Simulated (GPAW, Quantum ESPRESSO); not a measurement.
# Ca3GeO (Pm-3m): the O K absorption edge, part 4 of 4

Aim: the O K edge of Ca3GeO (Pm-3m) by two routes, a Lanczos recursion (XSpectra) and a sum over empty bands (GPAW), to see which features are robust.

Quantum ESPRESSO 7.5 and GPAW 26.7.0; core-hole supercells, plane-wave PAW LDA.

So far. Step 10 (The field without a hole (GPAW)): The mesh shows no gap, so the system is treated as a metal and the core electron is put at the Fermi level (neutral cell). Step 11 (Spectrum without a core hole, O atom 5 (GPAW)): Main maxima below 24 eV (height): 1.8 eV (1.56), 5.5 eV (3.00), 8.0 eV (1.63) and 14.9 eV (0.94). 

## (13) Spectrum with XCH, O atom 5 (GPAW)

Level of this step: X-ray absorption from dipole matrix elements to empty bands, plane-wave PAW LDA (GPAW).

The holes are 6.7 Å apart. The excited electron is kept in the cell, where it fills the lowest empty states and screens the hole. After the field has converged, empty bands are computed with the density fixed and the dipole matrix elements are summed.

xas.py

```python
import numpy as np
from ase import Atoms
from ase.parallel import parprint, paropen
from gpaw import GPAW, PW, FermiDirac, Mixer, MixerDif, setup_paths
from gpaw.test import gen
setup_paths.insert(0, '.')
gen('O', name='fch1s', xcname='LDA', corehole=(1, 0, 1), write_xml=True)
from gpaw.mpi import world
world.barrier()

atoms = Atoms('Ge2Ca6O2',
    cell=[[4.728, 0, 4.728],
     [0, 4.728, 4.728],
     [-4.728, 0, 4.728]],
    scaled_positions=[[0, 0, 0],
     [0.5, 0, 0.5],
     [0.5, 0, 0],
     [0, 0, 0.5],
     [0, 0.5, 0],
     [0.5, 0.5, 0.5],
     [0, 0.5, 0.5],
     [0.5, 0.5, 0],
     [0.25, 0.5, 0.75],
     [0.75, 0.5, 0.25]],
    pbc=True)
atoms.calc = calc = GPAW(legacy_gpaw=True, mode=PW(500, force_complex_dtype=True), xc='LDA', setups={8: 'fch1s'},
    kpts={'size': (5, 5, 5), 'gamma': True}, occupations=FermiDirac(0.1),
    charge=-1, mixer=Mixer(0.1, 5, 50), maxiter=150,
    convergence={'density': 0.0001, 'eigenstates': 1e-6}, txt='scf.txt')
energy = atoms.get_potential_energy() + calc.get_reference_energy()
ef = calc.get_fermi_level()
out = dict(energy=energy, fermi=ef, forces=atoms.get_forces().tolist())
parprint(f'all-electron energy {energy:.4f} eV, Fermi level {ef:.4f} eV')
ev = np.array([[calc.get_eigenvalues(k, s) for k in range(len(calc.get_ibz_k_points()))] for s in range(calc.get_number_of_spins())])
out['homo'], out['lumo'], out['counts'] = ev[ev < ef].max(), ev[ev > ef].min(), sorted(set((ev < ef).sum((0, 2)).tolist()))
out['filled'] = (ev[:, 0] < ef).sum(1).tolist()

from ase.units import Ha
from gpaw.xas import dipole_matrix_elements
nb = int(calc.get_number_of_electrons() / 2) + 128
top, nb = nb, nb + 8 + nb // 12
nscf = calc.fixed_density(kpts={'size': (7, 7, 7), 'gamma': True}, nbands=nb,
    convergence={'bands': top, 'eigenstates': 5e-3}, maxiter=60, txt='nscf.txt')
cell = atoms.cell.array
ops = [cell.T @ U.T @ np.linalg.inv(cell.T) for U in nscf.wfs.kd.symmetry.op_scc]
E = np.arange(-6, 34, 0.1)
fwhm = np.interp(E, [4, 25], [0.9, 3.5])
Y, X, zero, highest = 0, 0, 1e9, 1e9
for spin in range(nscf.get_number_of_spins()):
    wfs = nscf.wfs
    mine = wfs.bd.get_slice()  # this rank's bands
    A = dipole_matrix_elements(wfs.setups[8])
    eps = np.zeros((wfs.kd.nibzkpts, nb))
    d = np.zeros((3, A.shape[1], wfs.kd.nibzkpts, nb), complex)
    for kpt in wfs.kpt_u:
        if kpt.s == spin and 8 in kpt.P_ani:
            eps[kpt.k, mine] = kpt.eps_n * Ha
            d[:, :, kpt.k, mine] = (kpt.weight * wfs.nspins / 2) ** 0.5 * np.inner(A, kpt.P_ani[8])
    world.sum(eps)
    world.sum(d)
    T = np.einsum('amkn,bmkn->abkn', d, d.conj()).real
    T = sum(np.einsum('ai,ijkn,bj->abkn', R, T, R) for R in ops) / len(ops)
    empty = eps > ef
    zero, highest = min(zero, eps[empty].min()), min(highest, eps[:, top - 1].min())
    lines = [(eps, T, empty)] if spin == 0 else lines + [(eps, T, empty)]
for eps, T, empty in lines:
    f = np.einsum('aakn->akn', T).reshape(3, -1)
    x = eps.ravel() - zero
    w = np.interp(x, E, fwhm) / 2.35482
    g = np.exp(-0.5 * ((E[:, None] - x) / w) ** 2) / (w * (2 * np.pi) ** 0.5)
    Y = Y + (f * empty.ravel()) @ g.T
    X = X + (f * ~empty.ravel()) @ g.T
out.update(E=E.round(2).tolist(), xas=Y.tolist(), xes=X.tolist(), zero=zero, valid=highest - zero, nk=len(eps), nb=nb)
for i in range(0, len(E), 10):
    parprint(f'{E[i]:7.2f}', *(f'{v:10.3e}' for v in Y[:, i]))
import json
with paropen('out.json', 'w') as f:
    json.dump(out, f)
```

Command:

```console
$ OMP_NUM_THREADS=1 mpirun -n 4 gpaw python xas.py
```

Numbers of over 12 decimals in the logs are rounded to 6 here.

The log of the run:

```text
Input parameters:
  charge: -1
  convergence: {density: 0.0001,
                eigenstates: 1e-06}
  kpts: {gamma: True,
         size: (5, 5, 5)}
  maxiter: 150
  mixer: {backend: pulay,
          beta: 0.1,
          method: separate,
          nmaxold: 5,
          weight: 50}
  mode: {ecut: 500.0,
         force_complex_dtype: True,
         name: pw}
  occupations: {fixmagmom: False,
                name: fermi-dirac,
                width: 0.1}
  setups: {8: fch1s}

Initialize ...

[... PAW data sets ...]

Reference energy: -228339.261966  # eV

Spin-paired calculation

[... convergence settings ...]
Symmetries present (total): 24
  [... symmetry matrices ...]

125 k-points: 5 x 5 x 5 Monkhorst-Pack grid
10 k-points in the irreducible part of the Brillouin zone
       k-points in crystal coordinates                weights
   0:     0.00000000    0.00000000    0.00000000          1/125
   1:     0.20000000    0.20000000    0.00000000          8/125
   2:     0.20000000    0.20000000    0.20000000          6/125
   3:     0.40000000    0.20000000    0.00000000         12/125
   4:     0.40000000    0.20000000    0.40000000         24/125
   5:     0.40000000    0.40000000   -0.40000000         12/125
   6:     0.40000000    0.40000000   -0.20000000         24/125
   7:     0.40000000    0.40000000    0.00000000          8/125
   8:     0.40000000    0.40000000    0.20000000         24/125
   9:     0.40000000    0.40000000    0.40000000          6/125

Wave functions: Plane wave expansion
  Cutoff energy: 500.000 eV
  Number of coefficients (min, max): 5329, 5392
  Pulay-stress correction: 0.000000 eV/Ang^3 (de/decut=0.000000)
  Using FFTW library
  Wavefunction extrapolation:
    Improved wavefunction reuse through dual PAW basis

Occupation numbers: Fermi-Dirac:
  width: 0.1000  # eV

Eigensolver
   Davidson(niter=2)

Densities:
  Coarse grid: 35*35*35 grid
  Fine grid: 70*70*70 grid
  Total Charge: 0.000000

Density mixing:
  Method: separate
  Backend: pulay
  Linear mixing parameter: 0.1
  old densities: 5
  Width of damping distribution: 1.1
  Damping of long wavelength oscillations: 50

[... Hamiltonian set-up ...]
Number of atoms: 10
Number of atomic orbitals: 46
Number of bands in calculation: 46
Number of valence electrons: 81
Bands to converge: occupied

... initialized

Initializing position-dependent things.

Density initialized from atomic densities
Creating initial wave functions:
  46 bands from LCAO basis set

         O    Ca    O

         Ca         Ca
             Ge

              Ca
       Ca         Ca

             Ge

Atomic positions and initial magnetic moments

Positions:
   0 Ge     0.000000    0.000000    0.000000    ( 0.0000,  0.0000,  0.0000)
   1 Ge     0.000000    0.000000    4.728000    ( 0.0000,  0.0000,  0.0000)
   2 Ca     2.364000    0.000000    2.364000    ( 0.0000,  0.0000,  0.0000)
   3 Ca    -2.364000    0.000000    2.364000    ( 0.0000,  0.0000,  0.0000)
   4 Ca     0.000000    2.364000    2.364000    ( 0.0000,  0.0000,  0.0000)
   5 Ca     0.000000    2.364000    7.092000    ( 0.0000,  0.0000,  0.0000)
   6 Ca    -2.364000    2.364000    4.728000    ( 0.0000,  0.0000,  0.0000)
   7 Ca     2.364000    2.364000    4.728000    ( 0.0000,  0.0000,  0.0000)
   8 O     -2.364000    2.364000    7.092000    ( 0.0000,  0.0000,  0.0000)
   9 O      2.364000    2.364000    7.092000    ( 0.0000,  0.0000,  0.0000)

Unit cell:
           periodic     x           y           z      points  spacing
  1. axis:    yes    4.728000    0.000000    4.728000    35     0.1560
  2. axis:    yes    0.000000    4.728000    4.728000    35     0.1351
  3. axis:    yes   -4.728000    0.000000    4.728000    35     0.1560

  Lengths:   6.686402   6.686402   6.686402
  Angles:   60.000000  90.000000  60.000000

Effective grid spacing dv^(1/3) = 0.1702

iter:   1   -73.500558
iter:   2   -71.195215   -0.36  -1.13
iter:   3   -67.723269   -0.60  -1.23
iter:   4   -67.513229   -1.21  -1.41
iter:   5   -67.443630   -1.86  -1.51
iter:   6   -67.429387   -1.81  -1.83
iter:   7   -67.396073   -2.18  -2.26
iter:   8   -67.403918c  -2.43  -2.44
iter:   9   -67.415703c  -2.57  -2.65
iter:  10   -67.417796c  -2.88  -2.78
iter:  11   -67.422577c  -2.97  -3.09
iter:  12   -67.424686c  -3.41  -3.06
iter:  13   -67.426842c  -3.29  -3.03
iter:  14   -67.427823c  -3.64  -2.96
[...]
iter:  22   -67.446003c  -4.18  -3.41
iter:  23   -67.446034c  -4.47  -3.88
iter:  24   -67.446103c  -4.91  -3.75
iter:  25   -67.446130c  -5.08  -4.14c
iter:  26   -67.446143c  -5.32  -4.21c
iter:  27   -67.446156c  -5.29  -4.59c
iter:  28   -67.446168c  -5.23  -4.63c
iter:  29   -67.446181c  -5.34  -4.71c
iter:  30   -67.446186c  -5.66  -4.99c
iter:  31   -67.446189c  -5.72  -5.13c
iter:  32   -67.446193c  -5.55  -5.23c
iter:  33   -67.446196c  -5.78  -5.38c
iter:  34   -67.446198c  -5.85  -5.38c
iter:  35   -67.446200c  -5.67  -5.31c
iter:  36   -67.446201c  -5.98  -5.26c
iter:  37   -67.446202c  -6.07c -5.17c

Converged after 37 iterations.

Dipole moment: (-0.571071, -0.000000, 0.000000) |e|*Ang

Energy contributions relative to reference atoms: (reference = -228339.261966)

Kinetic:        +46.551403
Potential:      -29.831441
External:        +0.000000
XC:             -80.315964
Entropy (-ST):   -0.140998
Local:           -3.779702
SIC:             +0.000000
--------------------------
Free energy:    -67.516701
Extrapolated:   -67.446202

Showing only first 2 kpts
 Kpt  Band  Eigenvalues  Occupancy
  0    38      6.23203    1.99896
  0    39      6.23204    1.99896
  0    40      6.28181    1.99829
  0    41      6.28198    1.99828

  1    38      5.47814    2.00000
  1    39      5.47821    2.00000
  1    40      6.79299    1.75070
[...]
Fermi level: 6.98791

No gap
No difference between direct/indirect transitions

Forces in eV/Ang:
  0 Ge    0.00000    0.00000   -0.00000
  1 Ge    0.00000    0.00000    0.00000
  2 Ca   -0.00000   -0.91419   -0.00000
  3 Ca    0.00000    0.91419    0.00000
  4 Ca   -0.91419    0.00000   -0.00000
  5 Ca    0.91419   -0.00000    0.00000
  6 Ca    0.00000   -0.00000   -0.91419
  7 Ca    0.00000   -0.00000    0.91419
  8 O     0.00000    0.00000    0.00000
  9 O    -0.00000   -0.00000    0.00000
Scalar-relativistic atomic LDA calculation for O (Oxygen, Z=8)
Core hole in 1s state (1s occupation: 1.0)
300 radial gridpoints.
|------------------------------------------------|
|------------------------------------------------|
[... the atom generator's iteration count ...]

Energy contributions:
-------------------------
Kinetic:      +54.046737
XC:            -5.876031
Potential:   -102.458324
-------------------------
Total:        -54.287618

state      eigenvalue         ekin         rmax
-----------------------------------------------
1s^1.0 :   -21.731873    30.611423        0.127
2s^2.0 :    -1.594915     4.066245        0.801
2p^4.0 :    -1.067100     3.825706        0.682
-----------------------------------------------
(units: Bohr and Hartree)

Generating PAW setup
Kinetic energy of the core from tauc = 30.636371
Cutoffs:
rc(s)=1.300
rc(p)=1.130
rc(d)=1.170
rc(vbar)=1.300
rc(comp)=1.260
rc(nct)=1.300

Kinetic energy of the core states: 30.611423
Charge: 1.0
Core electrons: 1.0
Valence electrons: 6.0
Pseudo-core charge: 0.000198
Shape function alpha=6.299
Pseudo-electron charge 5.280306
state    eigenvalue         norm
--------------------------------
2s(2) :    -1.594915     1.065643
*s    :    -0.594915
2p(4) :    -1.067100     0.787205
*p    :    -0.067100
*d    :     0.000000
--------------------------------

Diagonalizing with gridspacing h=0.050

state   all-electron     PAW
-------------------------------
2s:      -1.594915    -1.596334
2p:      -1.067100    -1.073375
*d:                   -0.060686
*f:                   -0.013559
-------------------------------
all-electron energy -228406.7082 eV, Fermi level 6.9879 eV
[...]
31.00  4.711e-05  4.711e-05  4.711e-05
  32.00  4.423e-05  4.423e-05  4.423e-05
  33.00  3.818e-05  3.818e-05  3.818e-05
```

The O K spectrum, O atom 5, excited-electron core hole (neutral cell) (energy from the lowest empty level; intensity scaled to a mean of 1 over the first 20 eV):

```csv
E (eV),intensity
-2.00,0.00
-1.25,0.00
-0.50,0.10
0.25,1.24
1.00,1.90
1.75,1.38
2.50,0.83
3.25,1.60
4.00,2.90
4.75,2.09
5.50,0.93
6.25,0.81
7.00,1.18
7.75,0.61
8.50,0.27
9.25,0.33
10.00,0.46
10.75,0.56
11.50,0.65
12.25,0.75
13.00,0.90
13.75,1.01
14.50,0.98
15.25,0.88
16.00,0.78
16.75,0.72
17.50,0.71
18.25,0.73
19.00,0.81
19.75,0.94
20.50,1.05
21.25,1.09
22.00,1.07
22.75,1.04
23.50,1.01
24.25,0.96
25.00,0.90
25.75,0.86
26.50,0.85
27.25,0.84
```

Main maxima below 24 eV (height): 0.8 eV (1.96), 3.9 eV (2.90), 6.9 eV (1.19), 14.0 eV (1.01) and 21.2 eV (1.09). 

The total-energy difference is 535.37 eV. With the free-atom term of -8.83 eV for this edge, the photon energy is 526.54 eV.

## (14) The two programs side by side

The line shapes differ (Lorentzian half width 0.4 eV up to 4 eV, rising linearly to 1.75 eV at 25 eV (not a setting of the program: the run's 0.4 eV curve was folded afterwards with a further Lorentzian above 4 eV), against Gaussian full width 0.9 eV up to 4 eV, rising linearly to 3.5 eV at 25 eV), so both get a further Gaussian of 1.5 eV full width before they are compared; the Lorentzian tails remain.

```csv
E (eV),XSpectra,GPAW
-2.00,0.12,0.00
-1.25,0.23,0.06
-0.50,0.55,0.39
0.25,1.10,1.09
1.00,1.44,1.54
1.75,1.39,1.37
2.50,1.36,1.24
3.25,1.71,1.74
4.00,2.09,2.27
4.75,1.88,1.95
5.50,1.34,1.25
6.25,1.04,0.96
7.00,0.94,0.92
7.75,0.74,0.66
8.50,0.56,0.40
9.25,0.51,0.36
10.00,0.55,0.45
10.75,0.62,0.56
11.50,0.69,0.65
12.25,0.75,0.76
13.00,0.83,0.88
13.75,0.87,0.96
14.50,0.87,0.96
15.25,0.83,0.88
16.00,0.78,0.79
16.75,0.75,0.74
17.50,0.74,0.72
18.25,0.75,0.75
19.00,0.78,0.83
19.75,0.83,0.93
20.50,0.87,1.03
21.25,0.88,1.07
22.00,0.86,1.06
22.75,0.84,1.04
23.50,0.82,1.01
24.25,0.78,0.96
25.00,0.74,0.91
25.75,0.71,0.87
26.50,0.70,0.85
27.25,0.69,0.85
```

```csv
,XSpectra,GPAW
k mesh of the spectrum,6×6×6,7×7×7
cutoff (eV),680,500
"highest intensity below 16 eV after the common broadening, eV (height)",4.2 (2.10),4.1 (2.28)
"zero, corrected photon energy (eV)",526.3,526.5
"core time, hole field and spectrum",18 min,-
```

## (15) What the core hole does

XSpectra's curves. Both curves are counted from their own zero, so only the shift of weight within the empty states shows.

```csv
E (eV),no hole,XCH
-2.0,0.05,0.09
-1.0,0.08,0.19
0.0,0.18,0.88
1.0,0.67,1.66
2.0,1.32,1.33
3.0,1.12,1.28
4.0,0.98,2.50
5.0,2.06,1.90
6.0,2.49,0.81
7.0,1.32,1.27
8.0,1.75,0.54
9.0,0.80,0.38
10.0,0.50,0.54
11.0,0.49,0.62
12.0,0.56,0.70
13.0,0.71,0.88
14.0,0.83,1.05
15.0,0.96,0.92
16.0,0.90,0.74
17.0,0.69,0.69
18.0,0.59,0.81
19.0,0.86,0.66
20.0,0.63,0.98
21.0,0.80,1.19
22.0,1.12,0.83
23.0,0.68,1.13
24.0,0.82,0.98
25.0,0.97,0.68
26.0,0.87,0.72
27.0,0.68,0.83
28.0,0.81,0.78
29.0,0.81,0.67
30.0,0.65,0.69
31.0,0.76,0.79
32.0,0.79,0.72
```

With each curve scaled to its own mean, the area from −2 to 6 eV with the hole is 10.0 against 7.8, and the centre of weight from −1 to 20 eV moves by -0.6 eV: the hole pulls the absorber's empty states down.

## (16) What came out

- absorber and edge: O K, atom 5 of the ground-state input (counted from 1)
- surroundings: 6 Ca at 2.36 Å (octahedral, site symmetry m-3m)
- highest intensity below 16 eV (XSpectra, narrow line): 3.9 eV above the zero, height 2.51
- photon energy of the zero, with the added terms: 526.3 eV (raw 535.2 eV; LDA puts this hole about 4 eV below PBE, itself good to a few eV)

What this shows: The two programs agree closely: 9 % r.m.s. remains over the first 14 eV after a relative shift of 0.0 eV, and their photon-energy zeros differ by 0.2 eV. In XSpectra the O K edge of atom 5, with 6 Ca at 2.36 Å (octahedral, site symmetry m-3m), has its highest intensity of the first 16 eV at 3.9 eV above the zero, near 530 eV in photon energy (LDA puts this hole about 4 eV below PBE, itself good to a few eV), 2.5 times the mean level of the first 20 eV (Lorentzian half width 0.4 eV). In XSpectra: With each curve scaled to its own mean, the area from −2 to 6 eV with the hole is 10.0 against 7.8, and the centre of weight from −1 to 20 eV moves by -0.6 eV: the hole pulls the absorber's empty states down. In GPAW: With each curve scaled to its own mean, the area from −2 to 6 eV with the hole is 9.8 against 8.0, and the centre of weight from −1 to 20 eV moves by -0.4 eV: the hole pulls the absorber's empty states down. 3 further runs of this session are left out of this account as redundant. The unit cell's mesh shows no gap over 0.35 eV. That is right for a metallic compound; for a small-gap or correlated insulator it would be the fault of the functional or of the assumed magnetic order, and the hole would be screened too well. Lifetime broadening is put in by hand, and intensities beyond about 20 eV depend on it and on the partial waves. The structure is a published determination, not relaxed.

[Banner, clock and machine lines of the logs are left out without a mark of their own.]

[Logs are printed without paths, hosts, clocks, repeated set-up lines and the standing remarks that a program may print on its own settings, such as how far it seeks lower states.]

[Hosts, paths, dates, database ids (printed as entryN), source tags and the programs' standing remarks are cut or masked in the printed files.]

[Lists of maxima count a maximum above −3 eV only where it reaches 4 % of the highest in the window and stands out from its surroundings by 2 % of it (1.5 % where it reaches 55 %); shoulders and weaker maxima are passed over, and of the rest the first, up to two pre-edge ones and the few strongest are named.]
